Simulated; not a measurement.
# AlAs (F-43m): modes against uniaxial strain along [001], part 2 of 3

Aim: how do the optical modes of AlAs (F-43m) shift and split under this strain?

DFT PBE, scalar-relativistic, plane waves, PAW; PAW set soft_1.

So far. Step 3 (Tight relaxation): The forces vanish by symmetry and the pressure is 0.006 GPa, within the tolerances set. The cell now holds 23.49 Å³/atom.

**4. Modes at rest**

The modes at rest are the reference of the series, and the response to a field gives the dielectric tensor and the Born charges.

The input, input.yaml:

```yaml
crystal:
  lattice:
    - [0.0, 2.8640192811, 2.8640192811]
    - [2.8640192811, 0.0, 2.8640192811]
    - [2.8640192811, 2.8640192811, 0.0]
  atoms:
    - { symbol: Al, position: [0.0, 0.0, 0.0] }
    - { symbol: As, position: [0.75, 0.75, 0.75] }
kpoints:
  mp_grid: { grid: [12, 12, 12] }
hamiltonian:
  xc: pbe
  pseudopotentials: { kind: paw, paw: { folder: soft_1 } }
scf:
  occupations: { method: fixed }
output:
  eigenvalues: true
phonons:
  method: dfpt
  dielectric: true
  rigid_motions: translations
```

Launch:

```bash
$ dft run input.yaml --threads 4 --pin off --max-ram 10240MiB --backend cpu --events-out ev --progress --plain --runs-dir out
```

Numbers of over 12 decimals in the logs are rounded to 6 here.

What it wrote:

```text
[...]
Crystal: 2 atoms, lattice volume = 46.985 Å³
Basis set: ecut = 420 eV, 941 PW (Γ), exchange–correlation on 60×60×60 points (8 copies of the dense FFT grid, shifted against one another)
Bands: 13, of which v1, the nominal top of the filled ones, is band 9 counted from 1 (8 counted from 0)
Symmetry: 24 space group operations
k-points: 280 of 1728 (irreducible under 4 space group operations, time reversal used)
[...]
SCF iter   1: F=—  HF=-5394.743495 eV  |F-HF|=—  |Δ(HF+E_count)|=         —  Δρ=3.51e-2  dr2=6.55e-1  ethr=3.10e-3  ⟨swp⟩=4.6  Hψ=18702  notcnv=0  defer=458
[...]
SCF iter   8: F=-5394.624367 eV  HF=-5394.624367 eV  |F-HF|=2.64e-11  |Δ(HF+E_count)|=   1.77e-9  Δρ=2.06e-7  dr2=1.91e-11  ethr=1.00e-12  ⟨swp⟩=8.1  Hψ=22188  notcnv=0
SCF 1 converged in 8 iterations: F = -5394.624367 eV  dr2 = 1.91e-11
[...]
NSCF: frozen V_eff on 1 k-points
DFPT response loops at Γ: preconditioner auto → none (the input reference at scf.mixing.eps_inf says where Resta's filter doesn't serve); β = 0.50; Broyden in place of MSR1
── the response to a field inside a basis, on 12×12×12 k-points: an SCF that follows is theirs, and a resumed run solves both again ──
Bands: 10, of which v1, the nominal top of the filled ones, is band 9 counted from 1 (8 counted from 0)
k-points: 182 of 1728 (irreducible under 6 space group operations, time reversal used)
[...]
Eigensolver: Dense (182 Hₖ)
SCF iter   1: F=—  HF=-5394.622826 eV  |F-HF|=—  |Δ(HF+E_count)|=         —  Δρ=6.34e-5  dr2=7.28e-7  ethr=1.00e-1
[...]
SCF iter   3: F=-5394.622827 eV  HF=-5394.622827 eV  |F-HF|=1.38e-8  |Δ(HF+E_count)|=   3.44e-7  Δρ=7.86e-6  dr2=2.49e-8  ethr=1.38e-9
SCF 1 converged in 3 iterations: F = -5394.622827 eV  dr2 = 2.49e-8
[...]
WARN: field response: ε∞ stands inside a basis, on 12×12×12 points; the force constants stand on the 12×12×12 k-mesh, whose period is 13.29 times the interband length at k = (0.0000, 0.0000, 0.0000), direct gap 1.779 eV, under 14: take them and everything formed from them as unconverged, and compare with a denser kpoints.mp_grid
SCF converged after 8 iterations
Free energy (F): -5394.624367 eV
[...]
Internal energy: -5394.624367 eV  (E = F + TS)
E sigma→0 (E₀):  -5394.624367 eV
Fermi energy:    5.736436 eV
[...]
--- Band table (eV; the first three rows and the last of 280) ---
  k-point 0: bands = [... 5 lower, -5.9311, 5.7364, 5.7364, 5.7364, 7.5154, 9.9792, 9.9792, 9.9792]
  k-point 1: bands = [... 5 lower, -5.8658, 4.9472, 5.6632, 5.6632, 8.0703, 10.0787, 10.1115, 10.1115]
  k-point 2: bands = [... 5 lower, -5.6761, 3.6643, 5.4839, 5.4839, 8.3817, 10.4016, 10.4016, 10.7818]
  k-point 279: bands = [... 5 lower, -4.0550, 0.7545, 2.7011, 3.0400, 10.0528, 11.2024, 11.3213, 11.7629]
--- Phonons (Γ-DFPT): 2 representative perturbations + reference, on 280 of 1728 k-points (Σ response iterations 6) ---
  k mesh reduced under 4 symmetry operations, with k and −k counted as one. Each operation leaves every solved perturbation unchanged. A smaller set is not considered because the run solves the response to a homogeneous field
  ASR residual: 1.203e-4 → 0.000e0 eV/Å²; symmetrization residual: 1.665e-6 eV/Å²
  ASR residual per site (eV/Å²): 3.17e-5 1.20e-4
  Γ frequencies (cm⁻¹): 0.00 0.00 0.00 345.39 345.39 345.39
  ε∞ (high-frequency dielectric tensor):
        9.493670     0.000000     0.000000
        0.000000     9.493670     0.000000
        0.000000     0.000000     9.493670
  ε⁰ (static dielectric tensor: ions relaxed, cell fixed):
       11.562291     0.000000     0.000000
        0.000000    11.562291    -0.000000
        0.000000    -0.000000    11.562291
  ε⁰ − ε∞ (ionic part):
        2.068621    -0.000000     0.000000
       -0.000000     2.068621    -0.000000
        0.000000    -0.000000     2.068621
  softest optical mode at Γ: 345.39 cm⁻¹; the repairs (sum rule, projections) moved no ω² at Γ by more than (0.73 cm⁻¹)²
  Born effective charges Z* (e; rows j = field, columns β = displacement):
    site 0:
         2.16203   -0.00000   -0.00000
        -0.00000    2.16203    0.00000
         0.00000    0.00000    2.16203
    site 1:
        -2.16203    0.00000    0.00000
         0.00000   -2.16203   -0.00000
        -0.00000   -0.00000   -2.16203
  Z* charge neutrality: 1.321e-4 e pre-enforcement
  solved inside a basis spanned on kpoints, on 12×12×12 k-points, its susceptibility summed on 16×16×16: ε∞ is read to err by 2.8e-2, Z* by 1.6e-2 e (field_mesh: kpoints solves on kpoints); Z* is corrected for what the basis lacks
  optical modes at Γ without the LO–TO term, one row a degenerate level:
      ω (cm⁻¹)  modes    IR ((D/Å)²/amu)
        345.39      3            16.3088
  optical modes at Γ + LO–TO along q̂ = [1.0000, 0.0000, 0.0000]:
      ω (cm⁻¹)  modes    IR ((D/Å)²/amu)
        345.39      2            10.8725
        381.17      1             5.4363
  optical modes at Γ + LO–TO along q̂ = [0.0000, 1.0000, 0.0000]:
      ω (cm⁻¹)  modes    IR ((D/Å)²/amu)
        345.39      2            10.8725
        381.17      1             5.4363
  optical modes at Γ + LO–TO along q̂ = [0.0000, 0.0000, 1.0000]:
      ω (cm⁻¹)  modes    IR ((D/Å)²/amu)
        345.39      2            10.8725
        381.17      1             5.4363
```

Wall time 32 s (4 threads of Arm Neoverse V2, shared host); peak memory 0.87 GiB.

Numbers from this step:

```
sum-rule residual before enforcement                    : 1.20e-4 eV/Å²
miss of the charge sum rule                             : 1.32e-4 e
estimated error of the dielectric tensor                : 0.02768
estimated error of the Born charges                     : 0.01575 e
point group                                             : -43m
highest optical mode at the zone centre (no LO-TO term) : 345.4 cm⁻¹
lowest optical zone-centre mode                         : 345.4 cm⁻¹
mean high-frequency dielectric constant                 : 9.494
largest Born charge (third of the trace)                : 2.162 e
mean static dielectric constant                         : 11.56
top of the zone-centre spectrum with the field          : 381.2 cm⁻¹
```

Without the LO-TO term. Patterns of degenerate modes are one choice out of their space. The modes at Γ (shares of kinetic energy by element, %):

| mode | frequency (cm⁻¹) | symmetry | Al % | As % |
| --- | --- | --- | --- | --- |
| 1 | 0.0 | acoustic | 26 | 74 |
| 2 | 0.0 | acoustic | 26 | 74 |
| 3 | 0.0 | acoustic | 26 | 74 |
| 4 | 345.4 | T2 | 74 | 26 |
| 5 | 345.4 | T2 | 74 | 26 |
| 6 | 345.4 | T2 | 74 | 26 |

Displacements in mode 5 (345.4 cm⁻¹), the largest set to 1:
```
Al1  1.00  0.00  0.00
As2 -0.36  0.00  0.00
```

Optical modes at the zone centre, without and with the macroscopic field of the longitudinal modes; each column is sorted by frequency, so a row need not hold one and the same mode. Modes with and without the field, by row:

| rank among optical modes | no field (cm⁻¹) | q along (1, 0, 0) (cm⁻¹) |
| --- | --- | --- |
| 1 | 345.4 | 345.4 |
| 2 | 345.4 | 345.4 |
| 3 | 345.4 | 381.2 |

Born charge (rows field, columns displacement) (e), principal values of the symmetric part by kind of site:

| atom | atoms with these values | low | middle | high | mean |
| --- | --- | --- | --- | --- | --- |
| Al1 | 1 | 2.16 | 2.16 | 2.16 | 2.16 |
| As2 | 1 | -2.16 | -2.16 | -2.16 | -2.16 |

In full for Al1:

```
2.16 0.00 0.00
0.00 2.16 0.00
0.00 0.00 2.16
```

High-frequency dielectric tensor:

```
9.49 0.00 0.00
0.00 9.49 0.00
0.00 0.00 9.49
```

Static dielectric tensor (ions relaxed, fixed cell):

```
11.56  0.00  0.00
 0.00 11.56  0.00
 0.00  0.00 11.56
```

Transverse modes. Infrared lines, with heights relative to the strongest:

| position (cm⁻¹) | label | relative intensity |
| --- | --- | --- |
| 345 | T2 | 100 |

Before it was imposed, the acoustic sum rule was missed by 1.2e-4 eV/Å² and the charge sum rule by 1.3e-4 e. Small misses are needed for a sound result but don't prove that mesh and cutoff are converged. The lowest optical mode is real, 345 cm⁻¹.

The log warns of the k mesh: “the force constants stand on the 12×12×12 k-mesh, whose period is 13.29 times the interband length at k = (0.0000, 0.0000, 0.0000), direct gap 1.779 eV, under 14: take them and everything formed from them as unconverged”. So the frequencies of this run count as unconverged too.

**5. Relaxation of a member: uniaxial strain of +4 % along [001]**

The cell takes a uniaxial strain of +4 % along [001]. The strained length and the angles are held, while the rest of the cell and the atoms relax.

input.yaml, the sections that differ from step 4:

```yaml
crystal:
  lattice:
    - [0.0, 2.8379816859, 2.9785800523]
    - [2.8379816859, 0.0, 2.9785800523]
    - [2.8379816859, 2.8379816859, 0.0]
  atoms:
    - { symbol: Al, position: [0.0, 0.0, 0.0] }
    - { symbol: As, position: [0.75, 0.75, 0.75] }
  conventional_axes: [[-1, 1, 1], [1, -1, 1], [1, 1, -1]]
output:
  forces: true
  stress: true
  eigenvalues: true
relax:
  adjacent_minimum: "off"
  f_tol: 0.001
  max_steps: 60
  cell: { stress_tol: 0.01, fix: [c, angles] }
# kpoints, hamiltonian, scf: as in step 4
# phonons: removed
```

What it wrote:

```text
[...]
Crystal: 2 atoms, lattice volume = 47.980 Å³
Basis set: ecut = 420 eV, 909 PW (Γ), exchange–correlation on 60×60×54 points (8 copies of the dense FFT grid, shifted against one another)
Bands: 13, of which v1, the nominal top of the filled ones, is band 9 counted from 1 (8 counted from 0)
Symmetry: 8 space group operations
[...]
k-points: 163 of 1728 (time reversal used)
[...]
k-point 162: bands = [... 5 lower, -4.2979, 0.1314, 3.7548, 3.7548, 7.2799, 8.1897, 15.5518, 15.5518]
--- Relaxed structure (3 steps of the walk, 3 accepted, 1 SCFs on fresh bases) ---
[...]
cell:  # Å, volume = 47.7059 Å³
    - [0, 2.829870, 2.9785800523]
    - [2.829870, 0, 2.9785800523]
    - [2.829870, 2.829870, 0]
  atoms:
    - { symbol: Al, position: [0, 0, 0] }
    - { symbol: As, position: [0.75, 0.75, 0.75] }
[key lines of the parts left out:]
SCF converged after 5 iterations
Free energy (F): -5394.606802 eV
Fermi energy:    5.673562 eV
P = ⅓ Tr σ = -1.0401 GPa (-10.401 kbar)
```

Wall time 10 s (4 threads); peak memory 0.45 GiB; 39 s of CPU time.

The steps of the relaxation:

| step | energy less that of the first step (eV) | largest force component (eV/Å) | pressure (GPa) | volume (Å³) |
| --- | --- | --- | --- | --- |
| 1 | 0.0000 | 0.0000 | -1.39 | 47.98 |
| 2 | -0.0004 | 0.0000 | -1.06 | 47.72 |
| 3 | -0.0004 | 0.0000 | -1.04 | 47.71 |
| 4* | -0.0004 | 0.0000 | -1.04 | 47.71 |

Relaxation steps marked * repeat the geometry before them on a plane-wave basis chosen anew for their cell, so energy and pressure can jump there.

Forces are held to the 8 operations that the run works with; a distortion that breaks them can't arise in this run.

| conventional cell, symmetrised | before | after | change |
| --- | --- | --- | --- |
| a (Å) | 4.014 | 4.002 | -0.3 % |
| b (Å) | 4.014 | 4.002 | -0.3 % |
| c (Å) | 5.957 | 5.957 | -0.0 % |
| volume (Å³/atom) | 23.99 | 23.85 | -0.6 % |

Final coordinates:

```xyz
2
Lattice="0.0000 2.8299 2.9786 2.8299 0.0000 2.9786 2.8299 2.8299 0.0000" Properties=species:S:1:pos:R:3 pbc="T T T"
Al    0.0000    0.0000    0.0000
As    4.2448    4.2448    4.4679
```

This step gave:

| Property | Result |
| --- | --- |
| pressure | -1.040 GPa |
| gap on the k-mesh | 1.363 eV |
| volume per atom | 23.85 Å³ |

The forces vanish by symmetry.

**6. Zone-centre modes of the member: uniaxial strain of +4 % along [001]**

The zone-centre modes follow for uniaxial strain of +4 % along [001], with the response to a field.

input.yaml, the sections that differ from step 5:

```yaml
crystal:
  lattice:
    - [0.0, 2.8298699496, 2.9785800523]
    - [2.8298699496, 0.0, 2.9785800523]
    - [2.8298699496, 2.8298699496, 0.0]
  atoms:
    - { symbol: Al, position: [0.0, 0.0, 0.0] }
    - { symbol: As, position: [0.75, 0.75, 0.75] }
output:
  eigenvalues: true
phonons:
  method: dfpt
  dielectric: true
  rigid_motions: translations
# kpoints, hamiltonian, scf: as in step 5
# relax: removed
```

What it wrote:

```text
[...]
Crystal: 2 atoms, lattice volume = 47.706 Å³
Basis set: ecut = 420 eV, 909 PW (Γ), exchange–correlation on 60×60×60 points (8 copies of the dense FFT grid, shifted against one another)
Bands: 13, of which v1, the nominal top of the filled ones, is band 9 counted from 1 (8 counted from 0)
Symmetry: 8 space group operations
k-points: 868 of 1728 (irreducible under 1 space group operation, time reversal used)
[...]
SCF iter   1: F=—  HF=-5394.723029 eV  |F-HF|=—  |Δ(HF+E_count)|=         —  Δρ=3.45e-2  dr2=6.48e-1  ethr=3.10e-3  ⟨swp⟩=4.7  Hψ=58146  notcnv=0  defer=1588
[...]
SCF iter   8: F=-5394.606802 eV  HF=-5394.606802 eV  |F-HF|=2.55e-11  |Δ(HF+E_count)|=   1.90e-9  Δρ=2.17e-7  dr2=2.17e-11  ethr=1.00e-12  ⟨swp⟩=8.2  Hψ=69373  notcnv=0
SCF 1 converged in 8 iterations: F = -5394.606802 eV  dr2 = 2.17e-11
[...]
Bands: 10, of which v1, the nominal top of the filled ones, is band 9 counted from 1 (8 counted from 0)
k-points: 468 of 1728 (irreducible under 2 space group operations, time reversal used)
[...]
Eigensolver: Dense (468 Hₖ)
SCF iter   1: F=—  HF=-5394.605681 eV  |F-HF|=—  |Δ(HF+E_count)|=         —  Δρ=6.53e-5  dr2=7.40e-7  ethr=1.00e-1
[...]
SCF iter   3: F=-5394.605683 eV  HF=-5394.605683 eV  |F-HF|=1.17e-8  |Δ(HF+E_count)|=   4.03e-7  Δρ=8.26e-6  dr2=2.61e-8  ethr=1.41e-9
SCF 1 converged in 3 iterations: F = -5394.605683 eV  dr2 = 2.61e-8
[...]
SCF converged after 8 iterations
Free energy (F): -5394.606802 eV
[...]
Internal energy: -5394.606802 eV  (E = F + TS)
E sigma→0 (E₀):  -5394.606802 eV
Fermi energy:    5.673564 eV
[...]
--- Band table (eV; the first three rows and the last of 868) ---
  k-point 0: bands = [... 5 lower, -6.0018, 5.4076, 5.6736, 5.6736, 7.2218, 9.7815, 9.7815, 9.8672]
  k-point 1: bands = [... 5 lower, -5.9378, 4.7712, 5.4291, 5.6117, 7.7946, 9.8266, 9.9137, 10.0348]
  k-point 2: bands = [... 5 lower, -5.7517, 3.5144, 5.2148, 5.4603, 8.1294, 10.1576, 10.2244, 10.6179]
  k-point 867: bands = [... 5 lower, -4.6992, 0.2445, 4.5958, 5.0031, 7.4922, 10.1096, 10.4305, 13.2572]
[...]
k mesh reduced under 1 symmetry operation, with k and −k counted as one. Each operation leaves every solved perturbation unchanged. A smaller set is not considered because the run solves the response to a homogeneous field
  ASR residual: 1.275e-4 → 0.000e0 eV/Å²; symmetrization residual: 1.771e-6 eV/Å²
  ASR residual per site (eV/Å²): 2.91e-5 1.28e-4
  Γ frequencies (cm⁻¹): 0.00 0.00 0.00 337.02 337.02 340.23
  ε∞ (high-frequency dielectric tensor):
        9.586985    -0.000000     0.000000
       -0.000000     9.586985     0.000000
        0.000000     0.000000     9.880800
  ε⁰ (static dielectric tensor: ions relaxed, cell fixed):
       11.608208    -0.000000     0.000000
       -0.000000    11.608208     0.000000
        0.000000     0.000000    12.351464
  ε⁰ − ε∞ (ionic part):
        2.021222     0.000000     0.000000
        0.000000     2.021222    -0.000000
        0.000000    -0.000000     2.470664
[...]
Born effective charges Z* (e; rows j = field, columns β = displacement):
    site 0:
         2.10126    0.00000    0.00000
         0.00000    2.10126   -0.00000
         0.00000    0.00000    2.34530
    site 1:
        -2.10126   -0.00000   -0.00000
        -0.00000   -2.10126    0.00000
        -0.00000    0.00000   -2.34530
  Z* charge neutrality: 1.218e-3 e pre-enforcement
[...]
optical modes at Γ without the LO–TO term, one row a degenerate level:
      ω (cm⁻¹)  modes    IR ((D/Å)²/amu)
        337.02      2            10.2699
        340.23      1             6.3970
  optical modes at Γ + LO–TO along q̂ = [1.0000, 0.0000, 0.0000]:
      ω (cm⁻¹)  modes    IR ((D/Å)²/amu)
        337.02      1             5.1349
        340.23      1             6.3970
        370.85      1             5.1349
  optical modes at Γ + LO–TO along q̂ = [0.0000, 1.0000, 0.0000]:
      ω (cm⁻¹)  modes    IR ((D/Å)²/amu)
        337.02      1             5.1349
        340.23      1             6.3970
        370.85      1             5.1349
  optical modes at Γ + LO–TO along q̂ = [0.0000, 0.0000, 1.0000]:
      ω (cm⁻¹)  modes    IR ((D/Å)²/amu)
        337.02      2            10.2699
        380.40      1             6.3970
```

Run time: 2 min. Hardware: 4 threads; peak memory 2 GiB; 7.7 min of CPU time.

Numbers from this step:

| Property | Result |
| --- | --- |
| sum-rule residual before enforcement | 1.28e-4 eV/Å² |
| miss of the charge sum rule | 0.001218 e |
| estimated error of the dielectric tensor | 0.03030 |
| estimated error of the Born charges | 0.01725 e |
| point group | -42m |
| highest optical mode at the zone centre (no LO-TO term) | 340.2 cm⁻¹ |
| lowest optical zone-centre mode | 337.0 cm⁻¹ |
| mean high-frequency dielectric constant | 9.685 |
| largest Born charge (third of the trace) | 2.183 e |
| mean static dielectric constant | 11.86 |
| top of the zone-centre spectrum with the field | 380.4 cm⁻¹ |

Without the LO-TO term. Patterns of degenerate modes are one choice out of their space. Modes at Γ, with each element's share of the kinetic energy:

| mode | frequency (cm⁻¹) | symmetry | Al % | As % |
| --- | --- | --- | --- | --- |
| 1 | 0.0 | acoustic | 26 | 74 |
| 2 | 0.0 | acoustic | 26 | 74 |
| 3 | 0.0 | acoustic | 26 | 74 |
| 4 | 337.0 | E | 74 | 26 |
| 5 | 337.0 | E | 74 | 26 |
| 6 | 340.2 | B2 | 74 | 26 |

Transverse modes. Infrared lines, with heights relative to the strongest:

| position (cm⁻¹) | label | relative intensity |
| --- | --- | --- |
| 337 | E | 100 |
| 340 | B2 | 62 |

Without the LO-TO term the lowest optical mode is real, 337 cm⁻¹, and the highest lies at 340.2 cm⁻¹.

The log warns of the k mesh: “the force constants stand on the 12×12×12 k-mesh, whose period is 12.42 times the interband length at k = (0.0000, 0.0000, 0.0000), direct gap 1.548 eV, under 14: take them and everything formed from them as unconverged”. So the frequencies of this run count as unconverged too.

[end of part 2 of 3]

[Logs are printed without paths, hosts, clocks, repeated set-up lines and the standing remarks that a program may print on its own settings, such as how far it seeks lower states.]

[Hosts, paths, dates, database ids (printed as entryN), source tags and the programs' standing remarks are cut or masked in the printed files.]
